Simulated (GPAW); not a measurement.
# Dielectric function and optical constants of AgCl (Chlorargyrite), part 2 of 2

Aim: the dielectric function of AgCl (Chlorargyrite), and the optical constants that follow from it. The cell comes from an older database entry, whose edges can differ from later determinations, mostly by under a per cent.

GPAW 26.7.0; DFT, PBE, plane-wave PAW (GPAW data sets), scalar-relativistic, RPA, optical limit.

So far. Step 2 (Ground state): There is a gap, 0.97 eV on this mesh (points off the mesh can give less), so no carriers' term is needed.

The database entry behind the starting cell differs from later determinations by our own check (an axis about 1.4 % short against later determinations), so it need not match the best structure at ambient conditions.

### Step 4. Dielectric function, RPA (continued)

Values under the direct gap are tails of Lorentzian lines. Table of Im ε, E ∥ x by photon energy; read off at these points:

```csv
photon energy (eV),"Im ε, E ∥ x"
0.000,0
0.250,0.00931
0.500,0.0190
0.750,0.0294
1.000,0.0410
1.250,0.0546
1.500,0.0711
1.750,0.0920
2.000,0.120
2.250,0.161
2.500,0.229
2.750,0.363
3.000,0.770
3.250,2.00
3.500,2.75
3.750,2.71
4.000,4.35
4.250,4.42
4.500,5.78
4.750,7.61
5.000,6.18
5.250,6.21
5.500,4.42
5.750,3.81
6.000,3.36
6.250,4.03
6.387,4.52
6.500,4.08
6.750,2.84
7.000,2.91
7.250,2.69
7.500,3.25
7.750,3.24
8.000,3.50
8.250,3.94
8.500,4.29
8.641,4.41
8.750,4.25
9.000,3.67
9.250,3.40
9.500,3.08
9.750,2.73
10.000,2.89
10.165,3.44
10.250,3.36
10.500,2.97
10.750,2.53
11.000,2.04
11.250,1.81
11.500,1.78
11.750,1.92
12.000,2.08
12.250,2.23
12.500,2.18
12.750,1.90
13.000,1.94
13.250,1.95
13.500,1.55
13.750,1.44
```

Re ε, E ∥ x against photon energy:

```csv
photon energy (eV),"Re ε, E ∥ x"
0.0,4.90
0.5,4.93
1.0,5.03
1.5,5.21
2.0,5.52
2.5,6.06
3.0,7.23
3.5,7.48
4.0,7.07
4.5,6.43
5.0,3.19
5.5,1.43
6.0,2.33
6.5,1.08
7.0,1.86
7.5,2.32
8.0,2.25
8.5,1.69
9.0,0.489
9.5,0.431
10.0,0.890
10.5,-0.0780
11.0,-0.205
11.5,0.352
12.0,0.508
12.5,0.0929
13.0,0.0644
13.5,-0.292
```

Values under the direct gap are tails of Lorentzian lines. Im ε, E ∥ x against photon energy; read off at these points:

```csv
photon energy (eV),without local fields,with local fields
0.000,0,0
0.250,0.00965,0.00931
0.500,0.0197,0.0190
0.750,0.0304,0.0294
1.000,0.0424,0.0410
1.250,0.0563,0.0546
1.500,0.0730,0.0711
1.750,0.0942,0.0920
2.000,0.123,0.120
2.250,0.164,0.161
2.500,0.230,0.229
2.750,0.362,0.363
3.000,0.758,0.770
3.250,1.95,2.00
3.500,2.67,2.75
3.750,2.62,2.71
4.000,4.23,4.35
4.250,4.38,4.42
4.500,5.86,5.78
4.750,7.89,7.61
5.000,6.44,6.18
5.250,6.50,6.21
5.500,4.58,4.42
5.750,4.03,3.81
6.000,3.70,3.36
6.250,4.53,4.03
6.387,5.07,4.52
6.500,4.53,4.08
6.750,3.20,2.84
7.000,3.30,2.91
7.250,3.11,2.69
7.500,3.87,3.25
7.750,3.95,3.24
8.000,4.43,3.50
8.250,5.11,3.94
8.500,5.34,4.29
8.641,5.48,4.41
8.750,5.29,4.25
9.000,4.63,3.67
9.250,4.19,3.40
9.500,3.95,3.08
9.750,3.50,2.73
10.000,3.91,2.89
10.165,4.52,3.44
10.250,4.30,3.36
10.500,3.64,2.97
10.750,3.01,2.53
11.000,2.59,2.04
11.250,2.48,1.81
11.500,2.70,1.78
11.750,2.98,1.92
12.000,3.15,2.08
12.102,3.22,2.17
12.250,3.02,2.23
12.500,2.55,2.18
12.750,2.17,1.90
13.000,2.12,1.94
13.250,1.89,1.95
13.500,1.45,1.55
13.750,1.37,1.44
```

The refractive index n and extinction k by photon energy:

```csv
photon energy (eV),n,k
0.0,2.21,0
0.5,2.22,0.00427
1.0,2.24,0.00915
1.5,2.28,0.0156
2.0,2.35,0.0256
2.5,2.46,0.0464
3.0,2.69,0.143
3.5,2.78,0.494
4.0,2.77,0.786
4.5,2.75,1.05
5.0,2.25,1.37
5.5,1.74,1.27
6.0,1.79,0.938
6.5,1.63,1.25
7.0,1.63,0.892
7.5,1.78,0.915
8.0,1.79,0.977
8.5,1.78,1.21
9.0,1.45,1.27
9.5,1.33,1.16
10.0,1.40,1.03
10.5,1.20,1.24
11.0,0.960,1.06
11.5,1.04,0.857
12.0,1.15,0.903
12.5,1.07,1.02
13.0,1.00,0.970
13.5,0.801,0.966
```

Values under the direct gap are tails of Lorentzian lines. Loss function −Im 1/ε at q → 0, E ∥ x against energy loss; read off at these points:

```csv
energy loss (eV),"loss function −Im 1/ε at q → 0, E ∥ x"
0.000,0
0.250,3.9e-4
0.500,7.8e-4
0.750,0.00119
1.000,0.00162
1.250,0.00209
1.500,0.00261
1.750,0.00321
2.000,0.00394
2.250,0.00488
2.500,0.00621
2.750,0.00852
3.000,0.0145
3.250,0.0344
3.500,0.0433
3.750,0.0474
4.000,0.0632
4.250,0.0644
4.500,0.0774
4.750,0.0974
5.000,0.128
5.250,0.147
5.500,0.205
5.750,0.234
5.816,0.242
6.000,0.201
6.250,0.183
6.500,0.230
6.710,0.290
6.750,0.287
7.000,0.244
7.250,0.226
7.500,0.204
7.750,0.209
8.000,0.202
8.250,0.196
8.500,0.202
8.750,0.227
9.000,0.268
9.250,0.292
9.500,0.319
9.750,0.361
9.820,0.369
10.000,0.317
10.250,0.296
10.500,0.336
10.750,0.385
11.000,0.486
11.250,0.553
11.328,0.561
11.500,0.539
11.750,0.491
12.000,0.455
12.250,0.441
12.500,0.458
12.750,0.526
13.000,0.514
13.250,0.510
13.500,0.624
13.750,0.693
```

From ε follow the optical constants at some laser and lamp lines:

```csv
wavelength (nm),n,k,R (%),1/α
1550,2.23,0.007,14.5,17 µm
800,2.29,0.016,15.4,3.9 µm
532,2.42,0.037,17.2,1.1 µm
450,2.56,0.072,19.2,498 nm
405,2.73,0.183,21.7,176 nm
365,2.75,0.394,22.6,74 nm
248,2.25,1.373,27.7,14 nm
```

Below the direct gap, k and the depth come from the tails of the Lorentzian lines, not from transitions.

Rows near the edge hang on the gap, which this functional as a rule makes too small, and phonon-assisted absorption is left out.

### Step 5. Summary of results

* electronic dielectric constant ε∞, mean over x, y and z (by symmetry where fewer were run) (RPA): 4.90
* main peak of Im epsilon, first axis: 4.74 eV

What this shows: At this level (PBE, RPA) AgCl has ε∞ = 4.90 and n = 2.23 at 1550 nm, and Im ε peaks at 4.7 eV. On the mesh the gap is 0.92 eV and the least direct gap 3.22 eV, so on this mesh the band edges lie at different points. Local fields change the static value along x from 5.26 to 4.90 (-7 %). Distinct maxima of Im ε, read by a parabola through the highest points, lie at 4.74 eV (7.6), 6.39 eV (4.5), 8.61 eV (4.4) and 10.19 eV (3.5). Excitons and phonon-assisted transitions are missing; PBE gaps are as a rule too small, which pulls the onset down and ε∞ up. The sum runs over mesh points, so small or evenly spaced maxima can still be ripples of the mesh. In this version of GPAW the matrix elements of the optical limit are incomplete, which can lower ε − 1 by up to a tenth where first-row anions or d states rule, and shift it by more in d metals.

Measured cost of the runs behind these results (GPAW, PBE, AgCl, 2 atoms, cutoff 500 eV), all on 1 thread of Arm Neoverse V2, shared host:

| run | k-mesh | local-field cutoff | wall time |
| --- | --- | --- | --- |
| SCF | 7×7×7 | – | 4.8 s |
| states at fixed density | 11×11×11 | – | 33 s |
| dielectric function | 11×11×11 | 50 eV | 5.9 s |

Each time is that of one step. Some steps read the files of earlier runs, which need not all be listed here.

[Machine, clock and banner lines and Python warnings are left out of the logs.]

[Logs are printed without paths, hosts, clocks, repeated set-up lines and the standing remarks that a program may print on its own settings, such as how far it seeks lower states.]

[Hosts, paths, dates, database ids (printed as entryN), source tags and the programs' standing remarks are cut or masked in the printed files.]
